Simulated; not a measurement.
# The vacancy V_La in LiLaO2 (P2_1/c) at charge −1

One charge state (−1) of a vacancy in LiLaO2 (P2_1/c), run in a cell of 64 host atoms with 1 La taken out.

Calculated with an electronic-structure code; plane-wave PAW DFT, PBEsol; relaxation and single points of a defect supercell at fixed charge in a uniform background.

**1. The starting structure**

The cell holds 63 atoms: 16 Li, 15 La and 32 O. Its edges and angles: a = 10.981 Å, b = 9.563 Å, c = 10.981 Å, α = 111.2°, β = 111.8°, γ = 111.1°. It derives from LiLaO2 (space group P2_1/c). Nearest the centre at fractional (0.313, 0.498, 0.614): O60 at 2.41 Å, O48 at 2.45 Å, O45 at 2.46 Å, O33 at 2.48 Å, O56 at 2.50 Å, O39 at 2.53 Å, O40 at 2.54 Å, Li7 at 2.75 Å. The cell carries charge −1.

Known beforehand: the electronic dielectric constant, (4.50, 4.58, 4.51), and the static one, principal values (19.87, 20.07, 24.42), from a response run on this crystal (DFPT, PBEsol) at that run's own cell.

The cell's shortest repeat is 9.6 Å.

The run is spin-polarised, with the moment locked to 2 μB.

**2. Geometry, PBEsol**

Each atom starts 0.05 Å or so off its site in a random direction. Forces are taken at one point at (¼, ¼, ¼). The cell holds 1 electron more than the neutral one, with a uniform background that keeps it neutral on the whole. The moment is locked at 2 μB to get this spin state; other moments, where tried, are runs of their own.

qm1_M2.relax/input.yaml

```yaml
crystal:
  lattice:
    - [-7.10172383, 6.15869257, 5.67639954]
    - [4.55785073, -6.15869257, 5.72242795]
    - [7.10172383, 6.15869257, -5.67639954]
  atoms:
    - { symbol: Li, position: [0.33570452, 0.3238903, 0.34722589] }
    - { symbol: Li, position: [0.33570452, 0.8238903, 0.84722589] }
    - { symbol: Li, position: [0.83570452, 0.3238903, 0.84722589] }
    - { symbol: Li, position: [0.83570452, 0.8238903, 0.34722589] }
    - { symbol: Li, position: [0.02333559, 0.4261097, 0.26181421] }
    - { symbol: Li, position: [0.02333559, 0.9261097, 0.76181421] }
    - { symbol: Li, position: [0.52333559, 0.4261097, 0.76181421] }
    - { symbol: Li, position: [0.52333559, 0.9261097, 0.26181421] }
    - { symbol: Li, position: [0.16429548, 0.1761097, 0.65277411] }
    - { symbol: Li, position: [0.16429548, 0.6761097, 0.15277411] }
    - { symbol: Li, position: [0.66429548, 0.1761097, 0.15277411] }
    - { symbol: Li, position: [0.66429548, 0.6761097, 0.65277411] }
    - { symbol: Li, position: [0.47666441, 0.0738903, 0.73818579] }
    - { symbol: Li, position: [0.47666441, 0.5738903, 0.23818579] }
    - { symbol: Li, position: [0.97666441, 0.0738903, 0.23818579] }
    - { symbol: Li, position: [0.97666441, 0.5738903, 0.73818579] }
    - { symbol: La, position: [0.31346854, 0.49787746, 0.61403179] }
    - { symbol: La, position: [0.31346854, 0.99787746, 0.11403179] }
    - { symbol: La, position: [0.81346854, 0.49787746, 0.11403179] }
    - { symbol: La, position: [0.81346854, 0.99787746, 0.61403179] }
    - { symbol: La, position: [0.11615433, 0.25212254, 0.06559107] }
    - { symbol: La, position: [0.11615433, 0.75212254, 0.56559107] }
    - { symbol: La, position: [0.61615433, 0.25212254, 0.56559107] }
    - { symbol: La, position: [0.61615433, 0.75212254, 0.06559107] }
    - { symbol: La, position: [0.18653146, 0.00212254, 0.38596821] }
    - { symbol: La, position: [0.18653146, 0.50212254, 0.88596821] }
    - { symbol: La, position: [0.68653146, 0.00212254, 0.88596821] }
    - { symbol: La, position: [0.68653146, 0.50212254, 0.38596821] }
    - { symbol: La, position: [0.38384567, 0.24787746, 0.93440893] }
    - { symbol: La, position: [0.38384567, 0.74787746, 0.43440893] }
    - { symbol: La, position: [0.88384567, 0.24787746, 0.43440893] }
    - { symbol: La, position: [0.88384567, 0.74787746, 0.93440893] }
    - { symbol: O, position: [0.12729314, 0.05250471, 0.16469353] }
    - { symbol: O, position: [0.12729314, 0.55250471, 0.66469353] }
    - { symbol: O, position: [0.62729314, 0.05250471, 0.66469353] }
    - { symbol: O, position: [0.62729314, 0.55250471, 0.16469353] }
    - { symbol: O, position: [0.11218881, 0.19749529, 0.82478842] }
    - { symbol: O, position: [0.11218881, 0.69749529, 0.32478842] }
    - { symbol: O, position: [0.61218881, 0.19749529, 0.32478842] }
    - { symbol: O, position: [0.61218881, 0.69749529, 0.82478842] }
    - { symbol: O, position: [0.37270686, 0.44749529, 0.83530647] }
    - { symbol: O, position: [0.37270686, 0.94749529, 0.33530647] }
    - { symbol: O, position: [0.87270686, 0.44749529, 0.33530647] }
    - { symbol: O, position: [0.87270686, 0.94749529, 0.83530647] }
    - { symbol: O, position: [0.38781119, 0.30250471, 0.17521158] }
    - { symbol: O, position: [0.38781119, 0.80250471, 0.67521158] }
    - { symbol: O, position: [0.88781119, 0.30250471, 0.67521158] }
    - { symbol: O, position: [0.88781119, 0.80250471, 0.17521158] }
    - { symbol: O, position: [0.08328271, 0.18499896, 0.47130777] }
    - { symbol: O, position: [0.08328271, 0.68499896, 0.97130777] }
    - { symbol: O, position: [0.58328271, 0.18499896, 0.97130777] }
    - { symbol: O, position: [0.58328271, 0.68499896, 0.47130777] }
    - { symbol: O, position: [0.28630881, 0.06500104, 0.64828375] }
    - { symbol: O, position: [0.28630881, 0.56500104, 0.14828375] }
    - { symbol: O, position: [0.78630881, 0.06500104, 0.14828375] }
    - { symbol: O, position: [0.78630881, 0.56500104, 0.64828375] }
    - { symbol: O, position: [0.41671729, 0.31500104, 0.52869223] }
    - { symbol: O, position: [0.41671729, 0.81500104, 0.02869223] }
    - { symbol: O, position: [0.91671729, 0.31500104, 0.02869223] }
    - { symbol: O, position: [0.91671729, 0.81500104, 0.52869223] }
    - { symbol: O, position: [0.21369119, 0.43499896, 0.35171625] }
    - { symbol: O, position: [0.21369119, 0.93499896, 0.85171625] }
    - { symbol: O, position: [0.71369119, 0.43499896, 0.85171625] }
    - { symbol: O, position: [0.71369119, 0.93499896, 0.35171625] }
  supercell: [1, 1, 1]
  defects: [{ vacancy: 16 }]
total_charge: -1
basis:
  ecutwfc: 420
  xc_grid: 2
hamiltonian:
  xc: pbesol
kpoints:
  mp_grid: { grid: [1, 1, 1], shift: [0.25, 0.25, 0.25] }
magnetization:
  spin_polarized: true
  initial_magnetization: 2
  spin_locking: { lock_magnetization: hard }
scf:
  occupations: { method: fixed }
  max_iter: 80
output:
  forces: true
  charged_corrections:
    epsilon: [4.5, 4.58, 4.51]
    static_epsilon: [[20.94, 0.0, 1.74], [0.0, 19.87, 0.0], [1.74, 0.0, 23.55]]
relax:
  f_tol: 0.02
  max_steps: 80
  random_displacement: { amplitude: 0.05, seed: 2573 }
checkpoint:
  write: "../qm1_M2.relax.run"
  compress: false
  write_wavefunctions: true
  write_every: 100000
```

On the command line:

```bash
$ dft run input.yaml --threads 4 --pin off --max-ram 14131MiB --backend cpu --events-out ev --progress --plain --runs-dir out
```

Numbers of over 12 decimals in the logs are rounded to 6 here.

Output:

```text
[... repeated set-up lines and file paths are left out, and long positions are rounded to six places ...]
Engine: dft, aarch64-unknown-linux-gnu
Pseudopotentials: kind: paw
Pseudopotential: Li, paw, valence charge 3, recommended cutoff 420 eV (normal), Li.paw
Pseudopotential: La, paw, valence charge 11, recommended cutoff 420 eV (normal), La.paw
Pseudopotential: O, paw, valence charge 6, recommended cutoff 420 eV (normal), O.paw
Functional definition: PBEsol
  exchange = pbesol_x
  correlation = pbesol_c
Crystal: 63 atoms, lattice volume = 819.245 Å³
Basis set: ecut = 420 eV, 16015 PW (Γ), exchange–correlation on 150×128×150 points (8 copies of the dense FFT grid, shifted against one another)
Bands: 267, of which v1, the nominal top of the filled ones, is band 203 counted from 1 (202 counted from 0)
Symmetry: 1 space group operations
k-points: 1
Non-local potential: Li, projectors of the file, l = 0: 3, l = 1: 2, l = 2: 1
Non-local potential: La, projectors of the file, l = 0: 3, l = 1: 2, l = 2: 2, l = 3: 3
Non-local potential: O, projectors of the file, l = 0: 2, l = 1: 2, l = 2: 1
PAW form: soft (Blöchl's): semilocal exchange-correlation on the pseudo side does not see the compensation charge
PAW frozen core: La, regenerated for the run's functional, and the local potential with it (the file was generated under x = pbe(κ = 0.804, μ = 0.219515), c = pbe(β = 0.066725))
PAW frozen core: O, regenerated for the run's functional, and the local potential with it (the file was generated under x = pbe(κ = 0.804, μ = 0.219515), c = pbe(β = 0.066725))
PAW one-centre angular grid: Li, 110 points (default); XC on 64 Gauss nodes
PAW one-centre angular grid: La, 590 points (default); XC on 64 Gauss nodes
PAW one-centre angular grid: O, 110 points (default); XC on 64 Gauss nodes
Initial density: superposition of atomic densities (chi_scale 0.1, normalization cell, long waves kept (reshape's long-wave potential 0.30 eV rms))
Starting moments: Σ|m| = 2 μB on 63 of 63 sites
Initial wavefunctions: pseudopotential atomic-orbital guess
Functional: x = pbesol(κ = 0.804, μ = 0.123457), c = pbesol(β = 0.046)
SCF iter   1: F=—  HF=-113705.311133 eV  |F-HF|=—  |Δ(HF+E_count)|=         —  Δρ=4.77e-2 (↑3.90e-2 ↓4.77e-2)  dr2=8.20e1  dr2_m=7.40e-1  M=2.000 μB ∫|m|=2.064 μB  β_m=0.30  ethr=3.10e-3  ⟨swp⟩=5.0  Hψ=1812  notcnv=0  defer=101
preconditioner: auto → Resta (q_TF=auto, 2.427 Å⁻¹)  ε∞=6.1  [insulator: Δε(μ)=0.278 eV  Ē_g=10.680 eV  n_scr=190 (ndim 8)  ℏωp=24.1 eV  f_vac=0.002  ε∞_Penn≈6.1]
spin=Collinear: Resta preconditioning applied to the charge; magnetization (m = ρ↑ − ρ↓) channel mixes plain (no charge-response kernel on spin).
SCF iter   2: F=—  HF=-113694.738793 eV  |F-HF|=—  |Δ(HF+E_count)|=    1.06e1  Δρ=1.88e-2 (↑1.57e-2 ↓1.88e-2)  dr2=1.20e1  dr2_m=4.18e-1  M=2.000 μB ∫|m|=2.089 μB  β_m=0.33  ethr=3.10e-3  ⟨swp⟩=4.0  Hψ=929  notcnv=0  defer=115
SCF iter   3: F=—  HF=-113694.098703 eV  |F-HF|=—  |Δ(HF+E_count)|=   6.40e-1  Δρ=1.83e-2 (↑1.07e-2 ↓1.83e-2)  dr2=8.35e0  dr2_m=4.58e-1  M=2.000 μB ∫|m|=2.128 μB  β_m=0.43  ethr=2.95e-3  ⟨swp⟩=2.5  Hψ=611  notcnv=0  defer=122
SCF iter   4: F=—  HF=-113693.815100 eV  |F-HF|=—  |Δ(HF+E_count)|=   2.84e-1  Δρ=2.34e-2 (↑7.92e-3 ↓2.34e-2)  dr2=1.04e1  dr2_m=6.99e-1  M=2.000 μB ∫|m|=2.217 μB  β_m=0.39  ethr=2.06e-3  ⟨swp⟩=3.0  Hψ=716  notcnv=0  defer=124
SCF iter   5: F=—  HF=-113693.254171 eV  |F-HF|=—  |Δ(HF+E_count)|=   5.61e-1  Δρ=1.46e-2 (↑3.23e-3 ↓1.46e-2)  dr2=3.65e0  dr2_m=3.15e-1  M=2.000 μB ∫|m|=2.266 μB  β_m=0.33  ethr=2.06e-3  ⟨swp⟩=2.5  Hψ=678  notcnv=0  defer=122
SCF iter   6: F=—  HF=-113693.094363 eV  |F-HF|=—  |Δ(HF+E_count)|=   1.60e-1  Δρ=6.97e-3 (↑2.35e-3 ↓6.97e-3)  dr2=8.44e-1  dr2_m=7.55e-2  M=2.000 μB ∫|m|=2.236 μB  β_m=0.37  ethr=9.00e-4  ⟨swp⟩=2.5  Hψ=507  notcnv=0  defer=124
SCF iter   7: F=—  HF=-113693.072571 eV  |F-HF|=—  |Δ(HF+E_count)|=   2.18e-2  Δρ=4.71e-3 (↑1.64e-3 ↓4.71e-3)  dr2=3.57e-1  dr2_m=3.66e-2  M=2.000 μB ∫|m|=2.241 μB  β_m=0.38  ethr=2.08e-4  ⟨swp⟩=3.0  Hψ=514  notcnv=0  defer=124
SCF iter   8: F=—  HF=-113693.084297 eV  |F-HF|=—  |Δ(HF+E_count)|=   1.17e-2  Δρ=4.01e-3 (↑1.27e-3 ↓4.01e-3)  dr2=2.30e-1  dr2_m=2.14e-2  M=2.000 μB ∫|m|=2.247 μB  β_m=0.39  ethr=8.80e-5  ⟨swp⟩=3.0  Hψ=489  notcnv=0  defer=124
SCF iter   9: F=—  HF=-113693.102725 eV  |F-HF|=—  |Δ(HF+E_count)|=   1.84e-2  Δρ=6.89e-3 (↑7.85e-4 ↓6.89e-3)  dr2=6.30e-1  dr2_m=8.18e-2  M=2.000 μB ∫|m|=2.261 μB  β_m=0.28  ethr=5.66e-5  ⟨swp⟩=2.5  Hψ=479  notcnv=0  defer=124  recentre
SCF iter  10: F=—  HF=-113693.090705 eV  |F-HF|=—  |Δ(HF+E_count)|=   1.20e-2  Δρ=2.33e-3 (↑6.20e-4 ↓2.33e-3)  dr2=7.35e-2  dr2_m=8.27e-3  M=2.000 μB ∫|m|=2.253 μB  β_m=0.31  ethr=5.66e-5  ⟨swp⟩=2.0  Hψ=442  notcnv=0  defer=124
SCF iter  11: F=—  HF=-113693.094876 eV  |F-HF|=—  |Δ(HF+E_count)|=   4.17e-3  Δρ=1.20e-3 (↑3.48e-4 ↓1.20e-3)  dr2=1.98e-2  dr2_m=2.56e-3  M=2.000 μB ∫|m|=2.254 μB  β_m=0.35  ethr=1.81e-5  ⟨swp⟩=2.5  Hψ=421  notcnv=0  defer=124
SCF iter  12: F=—  HF=-113693.097180 eV  |F-HF|=—  |Δ(HF+E_count)|=   2.30e-3  Δρ=1.03e-3 (↑2.44e-4 ↓1.03e-3)  dr2=1.41e-2  dr2_m=1.86e-3  M=2.000 μB ∫|m|=2.255 μB  β_m=0.34  ethr=4.88e-6  ⟨swp⟩=2.0  Hψ=432  notcnv=0  defer=124
SCF iter  13: F=—  HF=-113693.098111 eV  |F-HF|=—  |Δ(HF+E_count)|=   9.31e-4  Δρ=7.80e-4 (↑1.74e-4 ↓7.80e-4)  dr2=8.02e-3  dr2_m=1.18e-3  M=2.000 μB ∫|m|=2.254 μB  β_m=0.33  ethr=3.48e-6  ⟨swp⟩=2.0  Hψ=432  notcnv=0  defer=124
SCF iter  14: F=—  HF=-113693.099471 eV  |F-HF|=—  |Δ(HF+E_count)|=   1.36e-3  Δρ=3.60e-4 (↑9.61e-5 ↓3.60e-4)  dr2=1.55e-3  dr2_m=1.94e-4  M=2.000 μB ∫|m|=2.252 μB  β_m=0.38  ethr=1.98e-6  ⟨swp⟩=2.0  Hψ=606  notcnv=0  defer=124
SCF iter  15: F=—  HF=-113693.099631 eV  |F-HF|=—  |Δ(HF+E_count)|=   1.60e-4  Δρ=1.37e-4 (↑5.67e-5 ↓1.37e-4)  dr2=2.58e-4  dr2_m=3.01e-5  M=2.000 μB ∫|m|=2.252 μB  β_m=0.56  ethr=3.82e-7  ⟨swp⟩=2.0  Hψ=430  notcnv=0  defer=124
SCF iter  16: F=—  HF=-113693.099864 eV  |F-HF|=—  |Δ(HF+E_count)|=   2.33e-4  Δρ=3.11e-4 (↑5.87e-5 ↓3.11e-4)  dr2=1.40e-3  dr2_m=1.45e-4  M=2.000 μB ∫|m|=2.252 μB  β_m=0.39  ethr=6.36e-8  ⟨swp⟩=2.0  Hψ=778  notcnv=0  defer=124  recentre
SCF iter  17: F=—  HF=-113693.099853 eV  |F-HF|=—  |Δ(HF+E_count)|=   1.11e-5  Δρ=2.83e-4 (↑3.64e-5 ↓2.83e-4)  dr2=9.87e-4  dr2_m=1.37e-4  M=2.000 μB ∫|m|=2.252 μB  β_m=0.27  ethr=6.36e-8  ⟨swp⟩=2.0  Hψ=701  notcnv=0  defer=124
SCF iter  18: F=—  HF=-113693.099848 eV  |F-HF|=—  |Δ(HF+E_count)|=   5.44e-6  Δρ=4.36e-5 (↑1.49e-5 ↓4.36e-5)  dr2=2.90e-5  dr2_m=3.26e-6  M=2.000 μB ∫|m|=2.252 μB  β_m=0.26  ethr=6.36e-8  ⟨swp⟩=2.0  Hψ=579  notcnv=0  defer=124
[...]
SCF iter   2: F=—  HF=-113695.999778 eV  |F-HF|=—  |Δ(HF+E_count)|=   7.25e-4  Δρ=4.17e-4 (↑2.79e-4 ↓4.17e-4)  dr2=3.54e-3  dr2_m=1.25e-4  M=2.000 μB ∫|m|=2.249 μB  β_m=0.35  ethr=2.46e-6  ⟨swp⟩=2.0  Hψ=604  notcnv=0  defer=124
SCF iter   3: F=—  HF=-113695.999623 eV  |F-HF|=—  |Δ(HF+E_count)|=   1.55e-4  Δρ=3.35e-4 (↑1.89e-4 ↓3.35e-4)  dr2=2.23e-3  dr2_m=1.19e-4  M=2.000 μB ∫|m|=2.248 μB  β_m=0.43  ethr=8.71e-7  ⟨swp⟩=2.0  Hψ=495  notcnv=0  defer=116
SCF iter   4: F=—  HF=-113695.999470 eV  |F-HF|=—  |Δ(HF+E_count)|=   1.52e-4  Δρ=2.33e-4 (↑8.76e-5 ↓2.33e-4)  dr2=9.78e-4  dr2_m=6.38e-5  M=2.000 μB ∫|m|=2.248 μB  β_m=0.38  ethr=5.50e-7  ⟨swp⟩=2.0  Hψ=708  notcnv=0  defer=114
SCF iter   5: F=—  HF=-113695.999383 eV  |F-HF|=—  |Δ(HF+E_count)|=   8.71e-5  Δρ=8.01e-5 (↑3.92e-5 ↓8.01e-5)  dr2=1.23e-4  dr2_m=7.83e-6  M=2.000 μB ∫|m|=2.248 μB  β_m=0.37  ethr=2.41e-7  ⟨swp⟩=2.0  Hψ=652  notcnv=0  defer=112
SCF iter   6: F=—  HF=-113695.999386 eV  |F-HF|=—  |Δ(HF+E_count)|=   3.20e-6  Δρ=3.47e-5 (↑2.67e-5 ↓3.47e-5)  dr2=2.59e-5  dr2_m=1.18e-6  M=2.000 μB ∫|m|=2.248 μB  β_m=0.50  ethr=3.03e-8  ⟨swp⟩=2.0  Hψ=477  notcnv=0  defer=112
SCF iter   7: F=—  HF=-113695.999432 eV  |F-HF|=—  |Δ(HF+E_count)|=   4.59e-5  Δρ=3.94e-5 (↑1.52e-5 ↓3.94e-5)  dr2=2.56e-5  dr2_m=1.81e-6  M=2.000 μB ∫|m|=2.248 μB  β_m=0.42  ethr=6.39e-9  ⟨swp⟩=2.0  Hψ=808  notcnv=0  defer=112
SCF iter   8: F=—  HF=-113695.999431 eV  |F-HF|=—  |Δ(HF+E_count)|=   9.89e-7  Δρ=1.20e-5 (↑6.46e-6 ↓1.20e-5)  dr2=2.01e-6  dr2_m=1.95e-7  M=2.000 μB ∫|m|=2.248 μB  β_m=0.44  ethr=6.30e-9  ⟨swp⟩=2.0  Hψ=491  notcnv=0  defer=112
SCF iter   9: F=—  HF=-113695.999432 eV  |F-HF|=—  |Δ(HF+E_count)|=   4.33e-7  Δρ=5.54e-6 (↑4.14e-6 ↓5.54e-6)  dr2=4.83e-7  dr2_m=3.65e-8  M=2.000 μB ∫|m|=2.248 μB  β_m=0.54  ethr=4.96e-10  ⟨swp⟩=2.0  Hψ=675  notcnv=0  defer=112
SCF iter  10: F=—  HF=-113695.999432 eV  |F-HF|=—  |Δ(HF+E_count)|=   2.52e-7  Δρ=4.18e-6 (↑2.19e-6 ↓4.18e-6)  dr2=2.71e-7  dr2_m=2.16e-8  M=2.000 μB ∫|m|=2.248 μB  β_m=0.57  ethr=1.19e-10  ⟨swp⟩=2.0  Hψ=808  notcnv=0  defer=112
SCF iter  11: F=—  HF=-113695.999432 eV  |F-HF|=—  |Δ(HF+E_count)|=   8.52e-8  Δρ=2.73e-6 (↑1.33e-6 ↓2.73e-6)  dr2=1.37e-7  dr2_m=7.27e-9  M=2.000 μB ∫|m|=2.248 μB  β_m=0.46  ethr=6.67e-11  ⟨swp⟩=2.0  Hψ=808  notcnv=0  defer=112
iter 12 did not close the SCF: its close was put off for a magnetic moment that had not settled (scf_convergence_deferred on its scf_iter line)
SCF iter  12: F=-113695.999432 eV  HF=-113695.999432 eV  |F-HF|=1.86e-8  |Δ(HF+E_count)|=   6.59e-9  Δρ=1.33e-6 (↑5.82e-7 ↓1.33e-6)  dr2=3.21e-8  dr2_m=1.89e-9  M=2.000 μB ∫|m|=2.248 μB  β_m=0.42  ethr=2.46e-11  ⟨swp⟩=3.0  Hψ=1136  notcnv=0
SCF iter  13: F=-113695.999432 eV  HF=-113695.999432 eV  |F-HF|=1.67e-9  |Δ(HF+E_count)|=  5.53e-10  Δρ=5.20e-7 (↑3.47e-7 ↓5.20e-7)  dr2=4.71e-9  dr2_m=3.31e-10  M=2.000 μB ∫|m|=2.248 μB  ethr=7.90e-12  ⟨swp⟩=2.0  Hψ=1037  notcnv=0
SCF 14 converged in 13 iterations: F = -113695.999432 eV  dr2 = 4.71e-9
relax step  14: F+E_penalty+E_count = -113695.99943219 eV  Δ(F+E_penalty+E_count) = -1.945e-3 eV  max|allowed force component| = 1.745e-2 eV/Å  Δτ_max = 0.0241 Å  (13 SCF iters, accepted)
NSCF: frozen V_eff on 1 k-points
the band table was solved once a step of the walk had ended and its energy, with any forces and stress, was formed, with the checks that follow a solve (2745 applications of the Hamiltonian). They found nothing against the state; [...]
SCF converged after 13 iterations
Stability checked in part: among states of this total moment the steps that led to this state did not find it unstable. No probe was made; neither looks for a lower state of another moment (fixed_total_moment; see scf.lower_state_search)
Magnetization: 2.0000 μB (204.0000 up, 202.0000 down)
Absolute magnetization: 2.2521 μB (∫|ρ↑−ρ↓|, with the PAW one-centre terms)
Spin contamination: 0.0031 ħ² per cell (⟨S²⟩ above its minimum at these occupations)
Per-site moments (μB) at R_I (Å): [(-0.000275544, 0.748631), (-0.000565681, 0.793968), (-0.000206892, 0.775278), [... 60 left out ...]
Free energy (F): -113695.999432 eV
Harris-Foulkes:  -113695.999432 eV  (|F-HF|=1.67e-9)
Internal energy: -113695.999432 eV  (E = F + TS)
E sigma→0 (E₀):  -113695.999432 eV
Fermi energy:    7.880116 (↑ 7.845098, ↓ 7.880116) eV
--- Per-component energies (eV) ---
  E_band       = -1468.945439
  E_kinetic    = 8883.299010
  E_local      = -16923.148002  (includes V_loc(G=0)·N_el)
  E_nonlocal   = 2491.656348
  E_hartree    = 5938.136401
  E_xc         = -4623.983061
  E_vxc        = -5483.093319  (∫ρ·V_xc dr)
  E_paw        = -85127.161037  (= ΣΔE_a)
  E_vpaw       = -2314.010553  (= ΣTr[D̂ρ^β])
  E_aug_tail   = 0.077354  (compensation charges beyond the density's cutoff)
  E_ewald      = -24338.548301
  E_core_change = 3.671855  (= ΣΔE_core)
  E_smearing   = -0.000000  (= −TS)
  E_closure    = -0.000000  (closes the sum)
  E_deformation_potential = -19.775397  (in the stress; not in F)
  Σ components = -113695.999432   (vs F -113695.999432, Δ=0.00e0)
--- Forces (eV/Å), atoms counted from 1 ---
  atom   1  Li     0.00503994    -0.00020522    -0.00390168
  atom   2  Li    -0.00015551    -0.00017957     0.00555605
  [... 4 atoms left out ...]
  atom   7  Li    -0.00241846    -0.00281601    -0.00662482
  [... 25 atoms left out ...]
  atom  33  O      0.00274725     0.00260877     0.00104925
  [... 5 atoms left out ...]
  atom  39  O     -0.00378473     0.00201840    -0.00272151
  atom  40  O     -0.00173515    -0.00269014     0.00433825
  [... 4 atoms left out ...]
  atom  45  O      0.00003827     0.00023055    -0.00100706
  [... 2 atoms left out ...]
  atom  48  O      0.00280815     0.00637252     0.00630904
  [... 7 atoms left out ...]
  atom  56  O     -0.00230362     0.00757044    -0.00507367
  [... 3 atoms left out ...]
  atom  60  O     -0.00727821    -0.00230617    -0.00256563
  [... 3 atoms left out ...]
  max |Σ_I F_I| component: 3.22e-5 eV/Å
--- Charged-cell corrections in eV (Makov–Payne, q = -1.000 e, ε = [[20.940, 0.000, 1.740], [0.000, 19.870, 0.000], [1.740, 0.000, 23.550]]) ---
  F (periodic)     = -113695.999432  (uncorrected; the corrections below are reported, never added to it)
  E_corr1          = +0.103348  (monopole, q²α_M/2ε̄L, of the cell on which ε is isotropic)
  F Makov-Payne    = -113695.896084  (F + E_corr1; no measured alignment; for a localised charge, not one spread in a band: unchecked)
  no potential alignment in this run, which stands beside a crystal: run the host's input off dft write-host-input, and read the two finished runs by dft place-levels (neither reads a slab, a wire or a sheet, whose cell leaves a vacuum)
--- Band table (eV) ---
  k-point 0 ↑: bands = ["-34.7334", "-34.7313", "-34.6233", "-34.5862", [... 259 left out ...] "13.4342", "13.4474", "13.4505", "13.4583"]
  k-point 0 ↓: bands = ["-34.7339", "-34.7325", "-34.6253", "-34.5873", [... 259 left out ...] "13.4375", "13.4511", "13.4538", "13.4611"]
--- Relaxed structure (14 steps of the walk, 12 accepted, 0 SCFs on fresh bases) ---
  F+E_penalty+E_count = -113695.99943219 eV   max|allowed force component| = 1.745e-2 eV/Å
  atoms:
    - { symbol: Li, position: [0.308346, 0.324970, 0.362382] }
    - { symbol: Li, position: [0.334471, 0.804544, 0.834645] }
    [... 4 atoms left out ...]
    - { symbol: Li, position: [0.445829, 0.458384, 0.714221] }
    [... 25 atoms left out ...]
    - { symbol: O, position: [0.109221, 0.565034, 0.671219] }
    [... 5 atoms left out ...]
    - { symbol: O, position: [0.628803, 0.709023, 0.837831] }
    - { symbol: O, position: [0.377119, 0.452110, 0.851454] }
    [... 4 atoms left out ...]
    - { symbol: O, position: [0.388652, 0.824471, 0.681019] }
    [... 2 atoms left out ...]
    - { symbol: O, position: [0.052939, 0.136748, 0.458995] }
    [... 7 atoms left out ...]
    - { symbol: O, position: [0.429948, 0.321339, 0.525389] }
    [... 3 atoms left out ...]
    - { symbol: O, position: [0.193759, 0.427250, 0.327247] }
    [... 3 atoms left out ...]
```

It took 7.3 min on 4 threads of Arm Neoverse V1, shared host; peak memory 2.5 GiB.

(Continued in part 2 of 2.)

[Logs are printed without paths, hosts, clocks, repeated set-up lines and the standing remarks that a program may print on its own settings, such as how far it seeks lower states.]

[Hosts, paths, dates, database ids (printed as entryN), source tags and the programs' standing remarks are cut or masked in the printed files.]

[A defect's name tells the site on which it was built; relaxed atoms can leave that site.]

[For some hosts the program warned that the k-mesh of the response run may be too coarse for force constants and the static dielectric constant; such warnings are not shown here.]
